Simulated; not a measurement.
# Polarisability and absorbance of two-dimensional Te2Mo

Aim: how much light one layer of Te2Mo absorbs, and at which energies.

Program: an electronic-structure code. Level of theory: DFT, PBE, plane-wave PAW, default files, scalar-relativistic, independent-particle optical response without local fields. Results are calculated unless marked as measured.

### Step 1. The structure

The cell holds 3 atoms: 2 Te and 1 Mo. Its edges and angles: a = 3.518 Å, b = 6.094 Å, c = 31.010 Å, α = 90.0°, β = 90.0°, γ = 30.0°. It derives from Te2Mo. One layer cut from layered Te2Mo. Vacuum lies along c. The height across the vacuum is the one that the program set for its solve, not the one typed.

### Step 2. Relaxation

Spectra hang on bond lengths, so the cell is first brought to its minimum.

This step: DFT, PBE, plane-wave PAW, default files, scalar-relativistic, relaxation.

input.yaml

```yaml
crystal:
  lattice:
    - [3.5182, 0.0, 0.0]
    - [5.2773, 3.04685058, 0.0]
    - [0.0, 0.0, 19.6051888]
  atoms:
    - { symbol: Te, position: [0.0, 0.0, 0.59194476] }
    - { symbol: Te, position: [0.0, 0.0, 0.40805524] }
    - { symbol: Mo, position: [0.0, 0.66666667, 0.5] }
  periodic: [true, true, false]
kpoints:
  mp_grid: { grid: [15, 15, 1] }
scf:
  occupations: { method: fermi_dirac, width: 0.05 }
hamiltonian:
  xc: pbe
  pseudopotentials: { kind: paw }
output:
  forces: true
  stress: true
relax:
  f_tol: 0.02
  max_steps: 50
  cell: {}
```

Run with:

```
> dft run input.yaml --threads 4 --pin off --max-ram 8192MiB --backend cpu --events-out ev --progress --plain --runs-dir out
```

Numbers of over 12 decimals in the logs are rounded to 6 here.

The log of the run:

```text
Warning: crystal.periodic: the lattice vector that does not repeat stood 0.000° off the slab's normal, 19.605 Å along it as the deck builds it. The run solves the slab on a vector along the normal, 31.010 Å long, with every atom where it was (on the deck's vector they left 16.00 Å outside them, and the widest stretch free of ions among them is 1.80 Å). A fractional position that the run reports is one of the run's ce [...]
crystal.periodic: the lattice vector that does not repeat stood 0.000° off the slab's normal, 19.605 Å along it as the deck builds it. The run solves the slab on a vector along the normal, 31.010 Å long, with every atom where it was (on the deck's vector they left 16.00 Å outside them, and the widest stretch free of ions among them is 1.80 Å). A fractional position that the run reports is one of the run's cell, which [...]
Engine: dft, aarch64-unknown-linux-gnu
Pseudopotentials: kind: paw
Pseudopotential: Te, paw, valence charge 16, recommended cutoff 420 eV (normal), Te.paw
Pseudopotential: Mo, paw, valence charge 14, recommended cutoff 420 eV (normal), Mo.paw
Functional definition: PBE
  parameter kappa = 0.804
  parameter beta = 0.066725
  exchange = pbe_x(kappa = kappa, mu = beta*pi^2/3)
  correlation = pbe_c(beta = beta)
Crystal: 3 atoms, lattice volume = 332.414 Å³
Basis set: ecut = 420 eV, 6433 PW (Γ), exchange–correlation on 48×90×432 points (8 copies of the dense FFT grid, shifted against one another)
Bands: 28, of which v1, the nominal top of the filled ones, is band 23 counted from 1 (22 counted from 0)
Symmetry: 12 space group operations
Space group: P-6m2 (ITA 187), of the structure as read, at distance tolerance 6.9e-5 Å
k-points: 27 of 225 (time reversal used)
Non-local potential: Te, projectors of the file, l = 0: 2, l = 1: 2, l = 2: 2, l = 3: 2
Non-local potential: Mo, projectors of the file, l = 0: 3, l = 1: 2, l = 2: 2, l = 3: 1
PAW form: soft (Blöchl's): semilocal exchange-correlation on the pseudo side does not see the compensation charge
PAW one-centre angular grid: Te, 590 points (default); XC on 64 Gauss nodes
PAW one-centre angular grid: Mo, 590 points (default); XC on 64 Gauss nodes
Initial density: superposition of atomic densities (neutral atoms: chi_scale 0, normalization atom), corrected by the library's trained network
Initial wavefunctions: pseudopotential atomic-orbital guess
Functional: x = pbe(κ = 0.804, μ = 0.219515), c = pbe(β = 0.066725)
SCF iter   1: F=—  HF=-18916.708157 eV  |F-HF|=—  |Δ(HF+E_count)|=         —  Δρ=2.31e-3  dr2=6.76e-3  ethr=1.77e-3  ⟨swp⟩=16.1  Hψ=5725  notcnv=0
preconditioner: auto → Resta (q_TF=auto, 1.962 Å⁻¹)  ε∞=2.4  [insulator: Δε(μ)=1.161 eV  Ē_g=7.281 eV  σ=0.050 eV  W_gap=1.00  n_scr=18 (ndim 8)  ℏωp=8.6 eV  f_vac=0.751  D(μ)=0.00/eV (n_scr^D=0)  ε∞_Penn≈2.4  vacuum switching on, ρ_ref=3.8e-3 e/Å³]
SCF iter   2: F=—  HF=-18916.714418 eV  |F-HF|=—  |Δ(HF+E_count)|=   6.26e-3  Δρ=1.27e-3  dr2=2.91e-3  ethr=1.47e-5  ⟨swp⟩=3.9  Hψ=2050  notcnv=0  defer=4
SCF iter   3: F=—  HF=-18916.716929 eV  |F-HF|=—  |Δ(HF+E_count)|=   2.51e-3  Δρ=8.96e-4  dr2=6.53e-3  ethr=6.32e-6  ⟨swp⟩=3.4  Hψ=1444  notcnv=0  defer=4
SCF iter   4: F=—  HF=-18916.716763 eV  |F-HF|=—  |Δ(HF+E_count)|=   1.66e-4  Δρ=1.11e-4  dr2=7.10e-5  ethr=6.32e-6  ⟨swp⟩=3.1  Hψ=1136  notcnv=0  defer=4
SCF iter   5: F=—  HF=-18916.716851 eV  |F-HF|=—  |Δ(HF+E_count)|=   8.84e-5  Δρ=3.77e-5  dr2=3.42e-6  ethr=1.54e-7  ⟨swp⟩=3.8  Hψ=1504  notcnv=0  defer=4
SCF iter   6: F=—  HF=-18916.716857 eV  |F-HF|=—  |Δ(HF+E_count)|=   5.97e-6  Δρ=9.84e-6  dr2=3.44e-7  ethr=7.44e-9  ⟨swp⟩=3.2  Hψ=1608  notcnv=0  defer=4
SCF iter   7: F=-18916.716858 eV  HF=-18916.716858 eV  |F-HF|=3.87e-8  |Δ(HF+E_count)|=   7.09e-7  Δρ=2.56e-6  dr2=3.52e-8  ethr=2.17e-10  ⟨swp⟩=7.4  Hψ=3528  notcnv=0
SCF 1 converged in 7 iterations: F = -18916.716858 eV  dr2 = 3.52e-8
  greatest PAW one-centre occupation: 0.998 electrons in one spin orbital (limit 2), on the Mo atom at site 2 (counted from 0), in its partial waves of l = 0
relax step   1: F+E_penalty+E_count = -18916.71685783 eV  Δ(F+E_penalty+E_count) = +0.000e0 eV  max|allowed force component| = 2.624e-1 eV/Å  Δτ_max = 0.0000 Å  P = +1.627 N/m  Ω = 332.414 Å³  fix = [c, alpha, beta]  reactions: c +0.000 N/m  (7 SCF iters, dr2 threshold 1.00e-7 eV, accepted)
Crystal: 3 atoms, lattice volume = 340.030 Å³
Basis set: ecut = 420 eV, 6541 PW (Γ), exchange–correlation on 48×90×432 points (8 copies of the dense FFT grid, shifted against one another)
Initial density: handed on by an earlier stage of this run
Initial wavefunctions: those handed on with the density
iter 1 solved again at ethr=1.06e-4 eV; its pass at ethr=3.10e-3 eV (dr2=4.87e-2 eV) is discarded
SCF iter   1: F=—  HF=-18916.706338 eV  |F-HF|=—  |Δ(HF+E_count)|=         —  Δρ=2.30e-3  dr2=4.85e-2  ethr=1.06e-4  ⟨swp⟩=2.1  Hψ=5600  notcnv=0
preconditioner: auto → Resta (q_TF=auto, 1.955 Å⁻¹)  ε∞=2.5  [insulator: Δε(μ)=1.123 eV  Ē_g=7.043 eV  σ=0.050 eV  W_gap=1.00  n_scr=18 (ndim 8)  ℏωp=8.5 eV  f_vac=0.746  D(μ)=0.00/eV (n_scr^D=0)  ε∞_Penn≈2.5  vacuum switching on, ρ_ref=3.6e-3 e/Å³]
SCF iter   2: F=—  HF=-18916.713883 eV  |F-HF|=—  |Δ(HF+E_count)|=   7.54e-3  Δρ=3.27e-3  dr2=1.23e-1  ethr=1.05e-4  ⟨swp⟩=3.7  Hψ=1319  notcnv=0  recentre
SCF iter   3: F=—  HF=-18916.701648 eV  |F-HF|=—  |Δ(HF+E_count)|=   1.22e-2  Δρ=8.87e-4  dr2=4.00e-3  ethr=1.05e-4  ⟨swp⟩=3.0  Hψ=1298  notcnv=0
SCF iter   4: F=—  HF=-18916.701172 eV  |F-HF|=—  |Δ(HF+E_count)|=   4.76e-4  Δρ=1.93e-4  dr2=3.44e-4  ethr=8.70e-6  ⟨swp⟩=2.9  Hψ=1249  notcnv=0
SCF iter   5: F=—  HF=-18916.701126 eV  |F-HF|=—  |Δ(HF+E_count)|=   4.66e-5  Δρ=3.56e-5  dr2=9.93e-6  ethr=7.48e-7  ⟨swp⟩=3.3  Hψ=1352  notcnv=0
SCF iter   6: F=—  HF=-18916.701216 eV  |F-HF|=—  |Δ(HF+E_count)|=   9.02e-5  Δρ=7.21e-6  dr2=2.89e-7  ethr=6.52e-10  ⟨swp⟩=6.1  Hψ=4348  notcnv=0
SCF iter   7: F=-18916.701216 eV  HF=-18916.701216 eV  |F-HF|=9.76e-9  |Δ(HF+E_count)|=   1.30e-7  Δρ=1.42e-6  dr2=1.14e-8  ethr=6.29e-10  ⟨swp⟩=3.9  Hψ=2916  notcnv=0
SCF 2 converged in 7 iterations: F = -18916.701216 eV  dr2 = 1.14e-8
relax step   2: F+E_penalty+E_count = -18916.70121622 eV  Δ(F+E_penalty+E_count) = +1.564e-2 eV  max|allowed force component| = 5.823e-1 eV/Å  Δτ_max = 0.0509 Å  P = -1.209 N/m  Ω = 340.030 Å³  energy of the carried Pulay correction = -3.285e-4 eV  fix = [c, alpha, beta]  (7 SCF iters, dr2 threshold 3.00e-7 eV, rejected (line search))
Crystal: 3 atoms, lattice volume = 336.583 Å³
Basis set: ecut = 420 eV, 6529 PW (Γ), exchange–correlation on 48×90×432 points (8 copies of the dense FFT grid, shifted against one another)
iter 1 solved again at ethr=4.03e-5 eV; its pass at ethr=3.10e-3 eV (dr2=1.85e-2 eV) is discarded
SCF iter   1: F=—  HF=-18916.730341 eV  |F-HF|=—  |Δ(HF+E_count)|=         —  Δρ=1.62e-3  dr2=1.99e-2  ethr=4.03e-5  ⟨swp⟩=2.6  Hψ=5432  notcnv=0
preconditioner: auto → Resta (q_TF=auto, 1.958 Å⁻¹)  ε∞=2.4  [insulator: Δε(μ)=1.096 eV  Ē_g=7.172 eV  σ=0.050 eV  W_gap=1.00  n_scr=18 (ndim 8)  ℏωp=8.6 eV  f_vac=0.749  D(μ)=0.00/eV (n_scr^D=0)  ε∞_Penn≈2.4  vacuum switching on, ρ_ref=3.7e-3 e/Å³]
SCF iter   2: F=—  HF=-18916.732783 eV  |F-HF|=—  |Δ(HF+E_count)|=   2.44e-3  Δρ=1.99e-3  dr2=4.38e-2  ethr=4.03e-5  ⟨swp⟩=3.2  Hψ=1327  notcnv=0
SCF iter   3: F=—  HF=-18916.728264 eV  |F-HF|=—  |Δ(HF+E_count)|=   4.52e-3  Δρ=5.72e-4  dr2=1.45e-3  ethr=4.03e-5  ⟨swp⟩=2.7  Hψ=1128  notcnv=0
SCF iter   4: F=—  HF=-18916.727992 eV  |F-HF|=—  |Δ(HF+E_count)|=   2.72e-4  Δρ=1.40e-4  dr2=1.86e-4  ethr=3.14e-6  ⟨swp⟩=3.2  Hψ=1474  notcnv=0
SCF iter   5: F=—  HF=-18916.727975 eV  |F-HF|=—  |Δ(HF+E_count)|=   1.66e-5  Δρ=1.79e-5  dr2=1.07e-6  ethr=4.03e-7  ⟨swp⟩=3.1  Hψ=1307  notcnv=0
SCF iter   6: F=—  HF=-18916.728058 eV  |F-HF|=—  |Δ(HF+E_count)|=   8.29e-5  Δρ=8.16e-6  dr2=5.80e-7  ethr=2.33e-9  ⟨swp⟩=3.9  Hψ=1695  notcnv=0
SCF iter   7: F=—  HF=-18916.728058 eV  |F-HF|=—  |Δ(HF+E_count)|=   1.39e-8  Δρ=2.08e-6  dr2=1.61e-8  ethr=1.26e-9  ⟨swp⟩=3.4  Hψ=1537  notcnv=0
SCF iter   8: F=—  HF=-18916.728058 eV  |F-HF|=—  |Δ(HF+E_count)|=   1.43e-9  Δρ=3.08e-7  dr2=6.25e-10  ethr=3.50e-11  ⟨swp⟩=3.3  Hψ=1639  notcnv=0
SCF iter   9: F=—  HF=-18916.728058 eV  |F-HF|=—  |Δ(HF+E_count)|=   2.05e-9  Δρ=1.49e-7  dr2=1.86e-10  ethr=1.36e-12  ⟨swp⟩=3.7  Hψ=1697  notcnv=0
SCF iter  10: F=-18916.728058 eV  HF=-18916.728058 eV  |F-HF|=1.42e-10  |Δ(HF+E_count)|=  1.56e-10  Δρ=2.15e-8  dr2=2.48e-12  ethr=1.00e-12  ⟨swp⟩=9.7  Hψ=5103  notcnv=0
SCF 3 converged in 10 iterations: F = -18916.728058 eV  dr2 = 2.48e-12
relax step   3: F+E_penalty+E_count = -18916.72805824 eV  Δ(F+E_penalty+E_count) = -1.120e-2 eV  max|allowed force component| = 8.048e-3 eV/Å  Δτ_max = 0.0103 Å  P = +0.447 N/m  Ω = 336.583 Å³  energy of the carried Pulay correction = -1.807e-4 eV  fix = [c, alpha, beta]  reactions: c +0.000 N/m  (10 SCF iters, accepted)
[...]
relax step   4: F+E_penalty+E_count = -18916.72898206 eV  Δ(F+E_penalty+E_count) = -9.238e-4 eV  max|allowed force component| = 3.054e-2 eV/Å  Δτ_max = 0.0086 Å  P = -0.047 N/m  Ω = 340.112 Å³  energy of the carried Pulay correction = -3.320e-4 eV  fix = [c, alpha, beta]  reactions: c -0.000 N/m  (6 SCF iters, dr2 threshold 2.70e-7 eV, accepted)
[...]
relax step   5: F+E_penalty+E_count = -18916.72915637 eV  Δ(F+E_penalty+E_count) = -1.743e-4 eV  max|allowed force component| = 2.738e-3 eV/Å  Δτ_max = 0.0038 Å  P = -0.008 N/m  Ω = 339.422 Å³  energy of the carried Pulay correction = -3.025e-4 eV  fix = [c, alpha, beta]  reactions: c -0.000 N/m  (5 SCF iters, dr2 threshold 5.83e-8 eV, accepted)
Initial wavefunctions: pseudopotential atomic-orbital guess (no wavefunctions were taken with the density)
iter 1 solved again at ethr=1.35e-7 eV; its pass at ethr=3.10e-3 eV (dr2=6.22e-5 eV) is discarded
SCF iter   1: F=—  HF=-18916.727198 eV  |F-HF|=—  |Δ(HF+E_count)|=         —  Δρ=8.42e-5  dr2=5.98e-7  ethr=1.35e-7  ⟨swp⟩=6.7  Hψ=9068  notcnv=0
preconditioner: auto → Resta (q_TF=auto, 1.955 Å⁻¹)  ε∞=2.4  [insulator: Δε(μ)=1.078 eV  Ē_g=7.154 eV  σ=0.050 eV  W_gap=1.00  n_scr=18 (ndim 8)  ℏωp=8.6 eV  f_vac=0.749  D(μ)=0.00/eV (n_scr^D=0)  ε∞_Penn≈2.4  vacuum switching on, ρ_ref=3.7e-3 e/Å³]
SCF iter   2: F=—  HF=-18916.728651 eV  |F-HF|=—  |Δ(HF+E_count)|=   1.45e-3  Δρ=4.22e-5  dr2=1.62e-7  ethr=1.30e-9  ⟨swp⟩=4.3  Hψ=1928  notcnv=0
SCF iter   3: F=—  HF=-18916.729415 eV  |F-HF|=—  |Δ(HF+E_count)|=   7.64e-4  Δρ=5.71e-6  dr2=7.11e-8  ethr=3.52e-10  ⟨swp⟩=4.0  Hψ=1414  notcnv=0
SCF iter   4: F=—  HF=-18916.729444 eV  |F-HF|=—  |Δ(HF+E_count)|=   2.88e-5  Δρ=3.62e-6  dr2=1.38e-7  ethr=1.54e-10  ⟨swp⟩=3.4  Hψ=1222  notcnv=0
SCF iter   5: F=—  HF=-18916.729450 eV  |F-HF|=—  |Δ(HF+E_count)|=   5.89e-6  Δρ=7.02e-7  dr2=5.53e-9  ethr=1.54e-10  ⟨swp⟩=2.6  Hψ=993  notcnv=0
SCF iter   6: F=—  HF=-18916.729450 eV  |F-HF|=—  |Δ(HF+E_count)|=   1.03e-7  Δρ=1.41e-7  dr2=8.54e-11  ethr=1.20e-11  ⟨swp⟩=2.5  Hψ=1080  notcnv=0
SCF iter   7: F=-18916.729450 eV  HF=-18916.729450 eV  |F-HF|=2.58e-9  |Δ(HF+E_count)|=   9.45e-8  Δρ=2.29e-8  dr2=2.59e-12  ethr=1.00e-12  ⟨swp⟩=11.1  Hψ=4924  notcnv=0
SCF 6 converged in 7 iterations: F = -18916.729450 eV  dr2 = 2.59e-12
relax step   6: F+E_penalty+E_count = -18916.72944984 eV  Δ(F+E_penalty+E_count) = -2.935e-4 eV  max|allowed force component| = 2.744e-3 eV/Å  Δτ_max = 0.0000 Å  P = -0.009 N/m  Ω = 339.422 Å³  fix = [c, alpha, beta]  reactions: c -0.000 N/m  stress off target by 9.36e-3 N/m on what of the cell is left free  SCF on the basis re-selected at this cell (its energy is not comparable with the rows above)  (7 SCF iters)
basis re-selected at this cell: Δ(F+E_penalty+E_count) = -2.935e-4 eV, ΔP = -0.001 N/m vs the last step (what re-selecting the basis moved, of the pressure what is left beyond the Pulay correction that the steps carried, after the strain that the cell walked since its last selection, with what the two solves' SCF thresholds leave and, on support functions, any second-order correction that the steps lacked; it is no m [...]
SCF converged after 7 iterations
Free energy (F): -18916.729450 eV
Harris-Foulkes:  -18916.729450 eV  (|F-HF|=2.58e-9)
Internal energy: -18916.729449 eV  (E = F + TS)
E sigma→0 (E₀):  -18916.729449 eV
Entropy (-TS):   -0.000001 eV (-0.000 meV/atom)
Fermi energy:    -4.325599 eV
--- Per-component energies (eV) ---
  E_band       = -1360.350955
  E_kinetic    = 802.718187
  E_local      = -106798.827365  (includes V_loc(G=0)·N_el)
  E_nonlocal   = -476.426930
  E_hartree    = 53227.257500
  E_xc         = -431.949283
  E_vxc        = -437.150376  (∫ρ·V_xc dr)
  E_paw        = -12526.918778  (= ΣΔE_a)
  E_vpaw       = -905.178716  (= ΣTr[D̂ρ^β])
  E_aug_tail   = -0.000323  (compensation charges beyond the density's cutoff)
  E_ewald      = 47287.417543
  E_smearing   = -0.000001  (= −TS)
  E_closure    = -0.000000  (closes the sum)
  Σ components = -18916.729450   (vs F -18916.729450, Δ=0.00e0)
--- Forces (eV/Å), atoms counted from 1 ---
  atom   1  Te    -0.00000000     0.00000000    -0.00274397
  atom   2  Te    -0.00000000     0.00000000     0.00274397
  atom   3  Mo     0.00000000    -0.00000000     0.00000000
  max |Σ_I F_I| component: 6.94e-18 eV/Å
--- 2D stress c σ (N/m, compression-positive) ---
       -0.009358       0.000000       0.000000
       -0.000000      -0.009358       0.000000
        0.000000       0.000000       0.000000
  P = ½ c Tr σ = -0.0094 N/m
--- Relaxed structure (5 steps of the walk, 4 accepted, 1 SCFs on fresh bases) ---
  F+E_penalty+E_count = -18916.72944984 eV   max|allowed force component| = 2.744e-3 eV/Å   (the final SCF, on the basis selected at the relaxed cell)
  cell:  # Å, volume = 339.4217 Å³
    - [3.555093, -9.947280208534625e-17, 0.0]
    - [5.332640, 3.078801, 0.0]
    - [0.0, 0.0, 31.010378]
  atoms:
    - { symbol: Te, position: [0.0, -1.8503717214949375e-17, 0.374413] }
    - { symbol: Te, position: [0.0, -1.8503717214949375e-17, 0.257800] }
    - { symbol: Mo, position: [2.220446049250313e-16, 0.666667, 0.316107] }
```

It took 30 s on 4 threads of Arm Neoverse V2, shared host; peak memory 0.75 GiB; 1.9 min of CPU time.

With the open boundary the program solves in a cell lengthened to 31.0 Å along the normal; volumes below are of that cell.

Relaxation path:

```csv
step,energy less that of the first step (eV),largest force component (eV/Å),volume (Å³)
1,0.0000,0.2624,332.41
2,0.0156,0.5823,340.03
3,-0.0112,0.0080,336.58
4,-0.0121,0.0305,340.11
5,-0.0123,0.0027,339.42
6*,-0.0126,0.0027,339.42
```

Relaxation steps marked * repeat the geometry before them on a plane-wave basis chosen anew for their cell, so energy and pressure can jump there. Relaxation step 2 was tried and not accepted.

Forces are held to the 12 operations that the run works with; a distortion that breaks them can't arise in this run.

```csv
cell as run,before,after,change
a (Å),3.518,3.555,+1.0 %
b (Å),6.094,6.158,+1.0 %
```

Final coordinates:

```cif
data_structure
_symmetry_space_group_name_H-M 'P 1'
_symmetry_Int_Tables_number 1
_cell_length_a 3.5551
_cell_length_b 6.1576
_cell_length_c 31.0104
_cell_angle_alpha 90.000
_cell_angle_beta 90.000
_cell_angle_gamma 30.000
_cell_volume 339.42
loop_
_atom_site_label
_atom_site_type_symbol
_atom_site_fract_x
_atom_site_fract_y
_atom_site_fract_z
_atom_site_occupancy
Te1 Te 0.00000 0.00000 0.37441 1
Te2 Te 0.00000 0.00000 0.25780 1
Mo3 Mo 0.00000 0.66667 0.31611 1
```

The relaxation ends with a largest force component of 0.0027 eV/Å.

(Part 1 of 3 ends here.)

[Logs are printed without paths, hosts, clocks, repeated set-up lines and the standing remarks that a program may print on its own settings, such as how far it seeks lower states.]

[Hosts, paths, dates, database ids (printed as entryN), source tags and the programs' standing remarks are cut or masked in the printed files.]
